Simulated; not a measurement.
# V_F (−1) in a 64-atom cell of LiNbF6 (R-3)

How does the lattice of LiNbF6 (R-3) respond to V_F at charge −1, and which states lie at the filling edge? The model is a cell of 64 host atoms with 1 F taken out.

Main program and level: unnamed code; plane-wave PAW DFT, PBEsol; relaxation and single points of a defect supercell at fixed charge in a uniform background.

## 1. Starting point

The cell holds 63 atoms: 8 Li, 8 Nb and 47 F. Cell: a = 11.121 Å, b = 11.121 Å, c = 11.121 Å, α = 60.0°, β = 60.0°, γ = 60.0°. It derives from LiNbF6 (space group R-3). Nearest the centre at fractional (0.379, 0.620, 0.622): Nb57 at 1.90 Å, Li25 at 2.03 Å, F54 at 2.69 Å, F47 at 2.69 Å, F21 at 2.69 Å, F12 at 2.69 Å, F31 at 2.87 Å, F30 at 2.87 Å. The cell carries charge −1.

Structure file:

```xyz
63
Lattice="5.5583 3.2091 9.0824 -5.5583 3.2091 9.0824 0.0000 -6.4182 9.0824" Properties=species:S:1:pos:R:3 pbc="T T T"
Li    0.0000    0.0000    6.8118
Nb    0.0000    0.0000    0.0000
F    -1.4406   -0.8177    7.9843
F     0.0121    1.6565    7.9843
F     1.4285   -0.8388    7.9843
F     1.4406    0.8177    5.6393
F    -0.0121   -1.6565    5.6393
F    -1.4285    0.8388    5.6393
Li    0.0000   -3.2091   11.3530
Nb    0.0000   -3.2091    4.5412
F    -1.4406   -4.0268   12.5255
F     0.0121   -1.5526   12.5255
F     1.4285   -4.0478   12.5255
F     1.4406   -2.3914   10.1805
F    -0.0121   -4.8656   10.1805
F    -1.4285   -2.3703   10.1805
Li   -2.7791    1.6045   11.3530
Nb   -2.7791    1.6045    4.5412
F    -4.2198    0.7868   12.5255
F    -2.7670    3.2610   12.5255
F    -1.3507    0.7658   12.5255
F    -1.3385    2.4223   10.1805
F    -2.7913   -0.0519   10.1805
F    -4.2076    2.4433   10.1805
Li   -2.7791   -1.6045   15.8942
Nb   -2.7791   -1.6045    9.0824
F    -4.2198   -2.4223   17.0667
F    -2.7670    0.0519   17.0667
F    -1.3507   -2.4433   17.0667
F    -2.7913   -3.2610   14.7217
F    -4.2076   -0.7658   14.7217
Li    2.7791    1.6045   11.3530
Nb    2.7791    1.6045    4.5412
F     1.3385    0.7868   12.5255
F     2.7913    3.2610   12.5255
F     4.2076    0.7658   12.5255
F     4.2198    2.4223   10.1805
F     2.7670   -0.0519   10.1805
F     1.3507    2.4433   10.1805
Li    2.7791   -1.6045   15.8942
Nb    2.7791   -1.6045    9.0824
F     1.3385   -2.4223   17.0667
F     2.7913    0.0519   17.0667
F     4.2076   -2.4433   17.0667
F     4.2198   -0.7868   14.7217
F     2.7670   -3.2610   14.7217
F     1.3507   -0.7658   14.7217
Li    0.0000    3.2091   15.8942
Nb    0.0000    3.2091    9.0824
F    -1.4406    2.3914   17.0667
F     0.0121    4.8656   17.0667
F     1.4285    2.3703   17.0667
F     1.4406    4.0268   14.7217
F    -0.0121    1.5526   14.7217
F    -1.4285    4.0478   14.7217
Li    0.0000    0.0000   20.4355
Nb    0.0000    0.0000   13.6236
F    -1.4406   -0.8177   21.6080
F     0.0121    1.6565   21.6080
F     1.4285   -0.8388   21.6080
F     1.4406    0.8177   19.2629
F    -0.0121   -1.6565   19.2629
F    -1.4285    0.8388   19.2629
```

The host's dielectric constants go in as inputs: 2.11 for the electrons alone, 6.37 with the ions, from a response run on this crystal (DFPT, PBEsol) at that run's own cell.

The cell's shortest repeat is 11.1 Å.

The total moment is held at 2 μB.

## 2. Relaxing the atoms, PBEsol

Each atom starts 0.05 Å or so off its site in a random direction. Forces are taken at one point at (¼, ¼, ¼). The cell holds 1 electron more than the neutral one, with a uniform background that keeps it neutral on the whole. The moment is locked at 2 μB to get this spin state; other moments, where tried, are runs of their own.

qm1_M2.relax/input.yaml

```yaml
crystal:
  lattice:
    - [2.77914158, 1.60453816, 4.54121163]
    - [-2.77914158, 1.60453816, 4.54121163]
    - [0.0, -3.20907626, 4.54121165]
  atoms:
    - { symbol: Li, position: [0.5, 0.5, 0.5] }
    - { symbol: Nb, position: [0.0, 0.0, 0.0] }
    - { symbol: F, position: [0.2419393, 0.76031231, 0.7559414] }
    - { symbol: F, position: [0.76031231, 0.7559414, 0.2419393] }
    - { symbol: F, position: [0.7559414, 0.2419393, 0.76031231] }
    - { symbol: F, position: [0.7580607, 0.23968769, 0.2440586] }
    - { symbol: F, position: [0.23968769, 0.2440586, 0.7580607] }
    - { symbol: F, position: [0.2440586, 0.7580607, 0.23968769] }
  supercell: [2, 2, 2]
  defects: [{ vacancy: 29 }]
total_charge: -1
basis:
  ecutwfc: 420
  xc_grid: 2
hamiltonian:
  xc: pbesol
kpoints:
  mp_grid: { grid: [1, 1, 1], shift: [0.25, 0.25, 0.25] }
magnetization:
  spin_polarized: true
  initial_magnetization: 2
  spin_locking: { lock_magnetization: hard }
scf:
  occupations: { method: fixed }
  max_iter: 80
output:
  forces: true
  charged_corrections: { epsilon: 2.11, static_epsilon: 6.37 }
relax:
  f_tol: 0.02
  max_steps: 80
  random_displacement: { amplitude: 0.05, seed: 7294 }
checkpoint:
  write: "../qm1_M2.relax.run"
  compress: false
  write_wavefunctions: true
  write_every: 100000
```

Started as:

```sh
> dft run input.yaml --threads 4 --pin off --max-ram 7536MiB --backend cpu --events-out ev --progress --plain --runs-dir out
```

Numbers of over 12 decimals in the logs are rounded to 6 here.

The log of the run:

```text
[... repeated set-up lines and file paths are left out, and long positions are rounded to six places ...]
Engine: dft, aarch64-unknown-linux-gnu
Pseudopotentials: kind: paw
Pseudopotential: Li, paw, valence charge 3, recommended cutoff 420 eV (normal), Li.paw
Pseudopotential: Nb, paw, valence charge 13, recommended cutoff 420 eV (normal), Nb.paw
Pseudopotential: F, paw, valence charge 7, recommended cutoff 420 eV (normal), F.paw
Functional definition: PBEsol
  exchange = pbesol_x
  correlation = pbesol_c
Crystal: 63 atoms, lattice volume = 972.017 Å³
Basis set: ecut = 420 eV, 18907 PW (Γ), exchange–correlation on 150×150×150 points (8 copies of the dense FFT grid, shifted against one another)
Bands: 293, of which v1, the nominal top of the filled ones, is band 229 counted from 1 (228 counted from 0)
Symmetry: 1 space group operations
k-points: 1
Non-local potential: Li, projectors of the file, l = 0: 3, l = 1: 2, l = 2: 1
Non-local potential: Nb, projectors of the file, l = 0: 3, l = 1: 2, l = 2: 2, l = 3: 1
Non-local potential: F, projectors of the file, l = 0: 2, l = 1: 2, l = 2: 1
PAW form: soft (Blöchl's): semilocal exchange-correlation on the pseudo side does not see the compensation charge
PAW frozen core: Nb, regenerated for the run's functional, and the local potential with it (the file was generated under x = pbe(κ = 0.804, μ = 0.219515), c = pbe(β = 0.066725))
PAW frozen core: F, regenerated for the run's functional, and the local potential with it (the file was generated under x = pbe(κ = 0.804, μ = 0.219515), c = pbe(β = 0.066725))
PAW one-centre angular grid: Li, 110 points (default); XC on 64 Gauss nodes
PAW one-centre angular grid: Nb, 590 points (default); XC on 64 Gauss nodes
PAW one-centre angular grid: F, 110 points (default); XC on 64 Gauss nodes
Initial density: superposition of atomic densities (chi_scale 0.1, normalization cell, long waves kept (reshape's long-wave potential 0.22 eV rms))
Starting moments: Σ|m| = 2 μB on 63 of 63 sites
Initial wavefunctions: pseudopotential atomic-orbital guess
Functional: x = pbesol(κ = 0.804, μ = 0.123457), c = pbesol(β = 0.046)
SCF iter   1: F=—  HF=-75273.399229 eV  |F-HF|=—  |Δ(HF+E_count)|=         —  Δρ=3.54e-2 (↑3.54e-2 ↓2.73e-2)  dr2=4.09e1  dr2_m=1.04e0  M=2.000 μB ∫|m|=2.182 μB  β_m=0.30  ethr=3.10e-3  ⟨swp⟩=5.0  Hψ=1734  notcnv=0  defer=108
preconditioner: auto → Resta (q_TF=auto, 2.407 Å⁻¹)  ε∞=3.6  [insulator: Δε(μ)=0.459 eV  Ē_g=14.394 eV  n_scr=258 (ndim 8)  ℏωp=23.2 eV  f_vac=0.209  ε∞_Penn≈3.6]
spin=Collinear: Resta preconditioning applied to the charge; magnetization (m = ρ↑ − ρ↓) channel mixes plain (no charge-response kernel on spin).
SCF iter   2: F=—  HF=-75268.149277 eV  |F-HF|=—  |Δ(HF+E_count)|=    5.25e0  Δρ=2.21e-2 (↑2.21e-2 ↓1.54e-2)  dr2=1.61e1  dr2_m=5.95e-1  M=2.000 μB ∫|m|=2.122 μB  β_m=0.32  ethr=3.10e-3  ⟨swp⟩=2.0  Hψ=1087  notcnv=0  defer=99
SCF iter   3: F=—  HF=-75268.169088 eV  |F-HF|=—  |Δ(HF+E_count)|=   1.98e-2  Δρ=2.00e-2 (↑2.00e-2 ↓1.09e-2)  dr2=1.23e1  dr2_m=7.23e-1  M=2.000 μB ∫|m|=2.146 μB  β_m=0.32  ethr=3.10e-3  ⟨swp⟩=3.5  Hψ=1031  notcnv=0  defer=111
SCF iter   4: F=—  HF=-75267.492462 eV  |F-HF|=—  |Δ(HF+E_count)|=   6.77e-1  Δρ=2.28e-2 (↑2.28e-2 ↓6.18e-3)  dr2=1.78e1  dr2_m=1.07e0  M=2.000 μB ∫|m|=2.204 μB  β_m=0.36  ethr=2.68e-3  ⟨swp⟩=2.0  Hψ=1429  notcnv=0  defer=120
SCF iter   5: F=—  HF=-75267.386555 eV  |F-HF|=—  |Δ(HF+E_count)|=   1.06e-1  Δρ=1.40e-2 (↑1.40e-2 ↓4.94e-3)  dr2=6.58e0  dr2_m=4.04e-1  M=2.000 μB ∫|m|=2.167 μB  β_m=0.36  ethr=2.68e-3  ⟨swp⟩=1.5  Hψ=552  notcnv=0  defer=119
SCF iter   6: F=—  HF=-75267.463059 eV  |F-HF|=—  |Δ(HF+E_count)|=   7.65e-2  Δρ=1.80e-2 (↑1.80e-2 ↓2.86e-3)  dr2=9.72e0  dr2_m=6.94e-1  M=2.000 μB ∫|m|=2.286 μB  β_m=0.58  ethr=1.44e-3  ⟨swp⟩=2.0  Hψ=573  notcnv=0  defer=105
SCF iter   7: F=—  HF=-75267.840738 eV  |F-HF|=—  |Δ(HF+E_count)|=   3.78e-1  Δρ=2.42e-2 (↑2.42e-2 ↓3.39e-3)  dr2=2.01e1  dr2_m=1.26e0  M=2.000 μB ∫|m|=2.378 μB  β_m=0.42  ethr=1.44e-3  ⟨swp⟩=2.5  Hψ=690  notcnv=0  defer=104
SCF iter   8: F=—  HF=-75267.483428 eV  |F-HF|=—  |Δ(HF+E_count)|=   3.57e-1  Δρ=1.33e-2 (↑1.33e-2 ↓1.80e-3)  dr2=5.84e0  dr2_m=3.85e-1  M=2.000 μB ∫|m|=2.238 μB  β_m=0.38  ethr=1.44e-3  ⟨swp⟩=1.0  Hψ=550  notcnv=0  defer=109
SCF iter   9: F=—  HF=-75267.399963 eV  |F-HF|=—  |Δ(HF+E_count)|=   8.35e-2  Δρ=1.20e-2 (↑1.20e-2 ↓9.04e-4)  dr2=4.93e0  dr2_m=3.20e-1  M=2.000 μB ∫|m|=2.235 μB  β_m=0.58  ethr=1.28e-3  ⟨swp⟩=1.0  Hψ=549  notcnv=0  defer=102
SCF iter  10: F=—  HF=-75267.346419 eV  |F-HF|=—  |Δ(HF+E_count)|=   5.35e-2  Δρ=1.12e-2 (↑1.12e-2 ↓7.45e-4)  dr2=2.66e0  dr2_m=2.80e-1  M=2.000 μB ∫|m|=2.217 μB  β_m=0.64  ethr=1.08e-3  ⟨swp⟩=1.5  Hψ=492  notcnv=0  defer=95
SCF iter  11: F=—  HF=-75267.330152 eV  |F-HF|=—  |Δ(HF+E_count)|=   1.63e-2  Δρ=9.70e-3 (↑9.70e-3 ↓1.06e-3)  dr2=3.35e0  dr2_m=2.03e-1  M=2.000 μB ∫|m|=2.214 μB  β_m=0.59  ethr=5.82e-4  ⟨swp⟩=1.5  Hψ=492  notcnv=0  defer=116
SCF iter  12: F=—  HF=-75267.307589 eV  |F-HF|=—  |Δ(HF+E_count)|=   2.26e-2  Δρ=1.07e-2 (↑1.07e-2 ↓9.50e-4)  dr2=2.68e0  dr2_m=2.54e-1  M=2.000 μB ∫|m|=2.207 μB  β_m=0.16  ethr=5.82e-4  ⟨swp⟩=1.5  Hψ=561  notcnv=0  defer=106
SCF iter  13: F=—  HF=-75267.313568 eV  |F-HF|=—  |Δ(HF+E_count)|=   5.98e-3  Δρ=1.24e-2 (↑1.24e-2 ↓8.38e-4)  dr2=3.68e0  dr2_m=3.39e-1  M=2.000 μB ∫|m|=2.220 μB  β_m=0.28  ethr=5.82e-4  ⟨swp⟩=1.0  Hψ=553  notcnv=0  defer=95
SCF iter  14: F=—  HF=-75267.315354 eV  |F-HF|=—  |Δ(HF+E_count)|=   1.79e-3  Δρ=1.32e-2 (↑1.32e-2 ↓8.11e-4)  dr2=4.21e0  dr2_m=3.82e-1  M=2.000 μB ∫|m|=2.239 μB  β_m=0.23  ethr=5.82e-4  ⟨swp⟩=1.5  Hψ=804  notcnv=0  defer=104
SCF iter  15: F=—  HF=-75267.307847 eV  |F-HF|=—  |Δ(HF+E_count)|=   7.51e-3  Δρ=9.47e-3 (↑9.47e-3 ↓6.84e-4)  dr2=3.03e0  dr2_m=1.95e-1  M=2.000 μB ∫|m|=2.227 μB  β_m=0.21  ethr=5.82e-4  ⟨swp⟩=1.0  Hψ=496  notcnv=0  defer=105
SCF iter  16: F=—  HF=-75267.293990 eV  |F-HF|=—  |Δ(HF+E_count)|=   1.39e-2  Δρ=8.47e-3 (↑8.47e-3 ↓5.14e-4)  dr2=2.31e0  dr2_m=1.57e-1  M=2.000 μB ∫|m|=2.219 μB  β_m=0.36  ethr=5.82e-4  ⟨swp⟩=1.5  Hψ=579  notcnv=0  defer=88
SCF iter  17: F=—  HF=-75267.246082 eV  |F-HF|=—  |Δ(HF+E_count)|=   4.79e-2  Δρ=9.01e-3 (↑9.01e-3 ↓3.13e-4)  dr2=1.85e0  dr2_m=1.78e-1  M=2.000 μB ∫|m|=2.179 μB  β_m=0.26  ethr=5.04e-4  ⟨swp⟩=1.0  Hψ=500  notcnv=0  defer=94
SCF iter  18: F=—  HF=-75267.246125 eV  |F-HF|=—  |Δ(HF+E_count)|=   4.25e-5  Δρ=4.54e-3 (↑4.54e-3 ↓3.22e-4)  dr2=6.58e-1  dr2_m=4.45e-2  M=2.000 μB ∫|m|=2.152 μB  β_m=0.12  ethr=4.04e-4  ⟨swp⟩=1.0  Hψ=557  notcnv=0  defer=90
[...]
SCF iter  19: F=—  HF=-75268.973218 eV  |F-HF|=—  |Δ(HF+E_count)|=   5.31e-9  Δρ=4.70e-6 (↑4.70e-6 ↓2.40e-6)  dr2=3.27e-7  dr2_m=4.05e-8  M=2.000 μB ∫|m|=2.108 μB  β_m=0.15  ethr=1.27e-10  ⟨swp⟩=1.0  Hψ=506  notcnv=0  defer=80
iter 20 did not close the SCF: its close was put off for a magnetic moment that had not settled (scf_convergence_deferred on its scf_iter line)
SCF iter  20: F=-75268.973218 eV  HF=-75268.973218 eV  |F-HF|=1.33e-8  |Δ(HF+E_count)|=   5.97e-9  Δρ=3.34e-6 (↑3.34e-6 ↓2.07e-6)  dr2=8.06e-8  dr2_m=2.04e-8  M=2.000 μB ∫|m|=2.108 μB  β_m=0.42  ethr=2.18e-11  ⟨swp⟩=2.0  Hψ=1442  notcnv=0
SCF iter  21: F=—  HF=-75268.973218 eV  |F-HF|=—  |Δ(HF+E_count)|=   4.00e-8  Δρ=3.35e-6 (↑3.35e-6 ↓1.15e-6)  dr2=2.06e-7  dr2_m=2.28e-8  M=2.000 μB ∫|m|=2.108 μB  β_m=0.38  ethr=1.76e-11  ⟨swp⟩=2.0  Hψ=794  notcnv=0  defer=80
SCF iter  22: F=—  HF=-75268.973218 eV  |F-HF|=—  |Δ(HF+E_count)|=   7.76e-9  Δρ=4.55e-6 (↑4.55e-6 ↓8.49e-7)  dr2=4.72e-7  dr2_m=4.51e-8  M=2.000 μB ∫|m|=2.108 μB  β_m=0.32  ethr=1.76e-11  ⟨swp⟩=2.0  Hψ=716  notcnv=0  defer=80
SCF iter  23: F=—  HF=-75268.973218 eV  |F-HF|=—  |Δ(HF+E_count)|=   1.04e-8  Δρ=5.04e-6 (↑5.04e-6 ↓5.01e-7)  dr2=6.33e-7  dr2_m=5.51e-8  M=2.000 μB ∫|m|=2.108 μB  β_m=0.20  ethr=1.76e-11  ⟨swp⟩=2.0  Hψ=589  notcnv=0  defer=80
SCF iter  24: F=—  HF=-75268.973218 eV  |F-HF|=—  |Δ(HF+E_count)|=  5.82e-11  Δρ=5.55e-6 (↑5.55e-6 ↓2.88e-7)  dr2=7.60e-7  dr2_m=6.79e-8  M=2.000 μB ∫|m|=2.108 μB  β_m=0.13  ethr=1.76e-11  ⟨swp⟩=2.0  Hψ=522  notcnv=0  defer=80
SCF iter  25: F=—  HF=-75268.973218 eV  |F-HF|=—  |Δ(HF+E_count)|=   8.02e-9  Δρ=2.22e-6 (↑2.22e-6 ↓2.72e-7)  dr2=1.15e-7  dr2_m=1.09e-8  M=2.000 μB ∫|m|=2.108 μB  β_m=0.18  ethr=1.76e-11  ⟨swp⟩=1.0  Hψ=506  notcnv=0  defer=80
iter 26 did not close the SCF: its close was put off for a magnetic moment that had not settled (scf_convergence_deferred on its scf_iter line)
SCF iter  26: F=-75268.973218 eV  HF=-75268.973218 eV  |F-HF|=3.78e-9  |Δ(HF+E_count)|=  8.59e-10  Δρ=7.40e-7 (↑7.40e-7 ↓2.68e-7)  dr2=7.16e-9  dr2_m=1.17e-9  M=2.000 μB ∫|m|=2.108 μB  β_m=0.22  ethr=1.76e-11  ⟨swp⟩=2.0  Hψ=966  notcnv=0
iter 27 did not close the SCF: its close was put off for a magnetic moment that had not settled (scf_convergence_deferred on its scf_iter line)
SCF iter  27: F=-75268.973218 eV  HF=-75268.973218 eV  |F-HF|=6.52e-9  |Δ(HF+E_count)|=  4.37e-10  Δρ=7.62e-7 (↑7.62e-7 ↓2.36e-7)  dr2=9.45e-9  dr2_m=1.26e-9  M=2.000 μB ∫|m|=2.108 μB  β_m=0.22  ethr=1.56e-12  ⟨swp⟩=1.0  Hψ=1100  notcnv=0
SCF iter  28: F=-75268.973218 eV  HF=-75268.973218 eV  |F-HF|=2.88e-9  |Δ(HF+E_count)|=  1.60e-10  Δρ=5.21e-7 (↑5.21e-7 ↓2.19e-7)  dr2=4.47e-9  dr2_m=5.55e-10  M=2.000 μB ∫|m|=2.108 μB  ethr=1.56e-12  ⟨swp⟩=1.0  Hψ=1100  notcnv=0
SCF 11 converged in 28 iterations: F = -75268.973218 eV  dr2 = 4.47e-9
relax step  11: F+E_penalty+E_count = -75268.97321838 eV  Δ(F+E_penalty+E_count) = -7.498e-4 eV  max|allowed force component| = 1.324e-2 eV/Å  Δτ_max = 0.0228 Å  (28 SCF iters, accepted)
NSCF: frozen V_eff on 1 k-points
the band table was solved once a step of the walk had ended and its energy, with any forces and stress, was formed, with the checks that follow a solve (2314 applications of the Hamiltonian). They found nothing against the state; [...]
SCF converged after 28 iterations
Stability checked in part: among states of this total moment the steps that led to this state did not find it unstable. No probe was made; neither looks for a lower state of another moment (fixed_total_moment; see scf.lower_state_search)
Magnetization: 2.0000 μB (230.0000 up, 228.0000 down)
Absolute magnetization: 2.1185 μB (∫|ρ↑−ρ↓|, with the PAW one-centre terms)
Spin contamination: 0.0028 ħ² per cell (⟨S²⟩ above its minimum at these occupations)
Per-site moments (μB) at R_I (Å): [(4.889745166867918e-6, 0.832002), (0.078980, 0.786682), (0.0015739, 0.786762), [... 60 left out ...]
Free energy (F): -75268.973218 eV
Harris-Foulkes:  -75268.973218 eV  (|F-HF|=2.88e-9)
Internal energy: -75268.973218 eV  (E = F + TS)
E sigma→0 (E₀):  -75268.973218 eV
Fermi energy:    4.379050 (↑ 4.379050, ↓ -0.933596) eV
--- Per-component energies (eV) ---
  E_band       = -5657.302318
  E_kinetic    = 12987.641262
  E_local      = -48344.979709  (includes V_loc(G=0)·N_el)
  E_nonlocal   = 4127.748400
  E_hartree    = 18081.185281
  E_xc         = -5161.579796
  E_vxc        = -6554.081069  (∫ρ·V_xc dr)
  E_paw        = -33383.970253  (= ΣΔE_a)
  E_vpaw       = -4036.098002  (= ΣTr[D̂ρ^β])
  E_aug_tail   = 0.096191  (compensation charges beyond the density's cutoff)
  E_ewald      = -23578.619069
  E_core_change = 3.504475  (= ΣΔE_core)
  E_smearing   = -0.000000  (= −TS)
  E_closure    = -0.000000  (closes the sum)
  E_deformation_potential = -9.582379  (in the stress; not in F)
  Σ components = -75268.973218   (vs F -75268.973218, Δ=0.00e0)
--- Forces (eV/Å), atoms counted from 1 ---
  atom   1  Li    -0.00026657     0.00064756     0.00025321
  atom   2  Nb     0.00102673     0.00013914    -0.00494841
  [... 9 atoms left out ...]
  atom  12  F     -0.00933730     0.00490492    -0.00985031
  [... 8 atoms left out ...]
  atom  21  F      0.00287301    -0.01237878    -0.00621884
  [... 3 atoms left out ...]
  atom  25  Li     0.00131166     0.00117236    -0.00348362
  [... 2 atoms left out ...]
  atom  28  F     -0.00151921    -0.00003976     0.00435694
  atom  29  F      0.00320112     0.00010222     0.00352722
  atom  30  F      0.00157206     0.00096837    -0.00327659
  atom  31  F     -0.00001701     0.00020820    -0.00159662
  [... 15 atoms left out ...]
  atom  47  F     -0.00579045     0.00683697     0.00319581
  [... 6 atoms left out ...]
  atom  54  F      0.00559999    -0.00047897     0.00464377
  [... 2 atoms left out ...]
  atom  57  Nb     0.00973080     0.00288132     0.01323778
  [... 6 atoms left out ...]
  max |Σ_I F_I| component: 2.00e-5 eV/Å
--- Charged-cell corrections in eV (Makov–Payne, q = -1.000 e, ε = 6.370) ---
  F (periodic)     = -75268.973218  (uncorrected; the corrections below are reported, never added to it)
  E_corr1          = +0.329557  (monopole, q²α_M/2εL)
  F Makov-Payne    = -75268.643661  (F + E_corr1; no measured alignment; for a localised charge, not one spread in a band: unchecked)
  no potential alignment in this run, which stands beside a crystal: run the host's input off dft write-host-input, and read the two finished runs by dft place-levels (neither reads a slab, a wire or a sheet, whose cell leaves a vacuum)
--- Band table (eV) ---
  k-point 0 ↑: bands = ["-54.5065", "-54.4284", "-54.4166", "-54.4156", [... 285 left out ...] "12.3344", "12.3505", "12.4356", "12.5747"]
  k-point 0 ↓: bands = ["-54.4519", "-54.3501", "-54.3330", "-54.3306", [... 285 left out ...] "12.3411", "12.4126", "12.4695", "12.5857"]
--- Relaxed structure (11 steps of the walk, 11 accepted, 0 SCFs on fresh bases) ---
  F+E_penalty+E_count = -75268.97321838 eV   max|allowed force component| = 1.324e-2 eV/Å
  atoms:
    - { symbol: Li, position: [0.250900, 0.249501, 0.250313] }
    - { symbol: Nb, position: [-0.006730, 0.004890, 0.005128] }
    [... 9 atoms left out ...]
    - { symbol: F, position: [0.379366, 0.377931, 0.613521] }
    [... 8 atoms left out ...]
    - { symbol: F, position: [0.373971, 0.614545, 0.384212] }
    [... 3 atoms left out ...]
    - { symbol: Li, position: [0.241526, 0.766230, 0.765612] }
    [... 2 atoms left out ...]
    - { symbol: F, position: [0.388862, 0.867828, 0.614247] }
    - { symbol: F, position: [0.384762, 0.615432, 0.871407] }
    - { symbol: F, position: [0.122895, 0.628487, 0.877944] }
    - { symbol: F, position: [0.127211, 0.875167, 0.625198] }
    [... 15 atoms left out ...]
    - { symbol: F, position: [0.604551, 0.374338, 0.632962] }
    [... 6 atoms left out ...]
    - { symbol: F, position: [0.599784, 0.637011, 0.376496] }
    [... 2 atoms left out ...]
    - { symbol: Nb, position: [0.520644, 0.478000, 0.477335] }
    [... 6 atoms left out ...]
```

Run time: 13 min. Hardware: 4 threads of Arm Neoverse V1, shared host; peak memory 3.1 GiB.

Relaxation path:

```tsv
step	energy less that of the first step (eV)	largest force component (eV/Å)
1	0.0000	2.9063
2	-1.1739	1.4837
3	-1.5520	0.7279
4	-1.6584	0.2438
5	-1.7040	0.2001
6	-1.7204	0.0702
7	-1.7299	0.0610
8	-1.7368	0.0539
9	-1.7400	0.0347
10	-1.7425	0.0269
11	-1.7432	0.0132
```

The atoms that moved most (Å, from the sites as typed, ahead of the random displacement, the mean shift of all atoms taken out):

```tsv
atom	dx	dy	dz	length
F34	0.475	0.318	0.484	0.749
Nb57	0.230	0.139	-0.220	0.348
Li25	-0.144	-0.077	0.210	0.266
F37	-0.164	-0.125	-0.156	0.259
F35	0.163	0.154	-0.113	0.252
F38	-0.152	-0.088	0.143	0.226
F15	-0.176	-0.093	0.106	0.226
F54	-0.202	-0.002	-0.071	0.214
```

The largest force component ends at 0.0132 eV/Å, within the tolerance of 0.02 eV/Å. The energy fell by 1.74 eV, counted from the randomly displaced start.

Neighbours of the ideal centre at the end:

```tsv
atom	distance (Å)
Nb57	2.253
Li25	2.281
F54	2.600
F47	2.623
F21	2.704
F12	2.737
F28	2.771
F29	2.781
F31	2.820
```

(Continued in part 2 of 2.)

[Logs are printed without paths, hosts, clocks, repeated set-up lines and the standing remarks that a program may print on its own settings, such as how far it seeks lower states.]

[Hosts, paths, dates, database ids (printed as entryN), source tags and the programs' standing remarks are cut or masked in the printed files.]

[A defect's name tells the site on which it was built; relaxed atoms can leave that site.]

[For some hosts the program warned that the k-mesh of the response run may be too coarse for force constants and the static dielectric constant; such warnings are not shown here.]
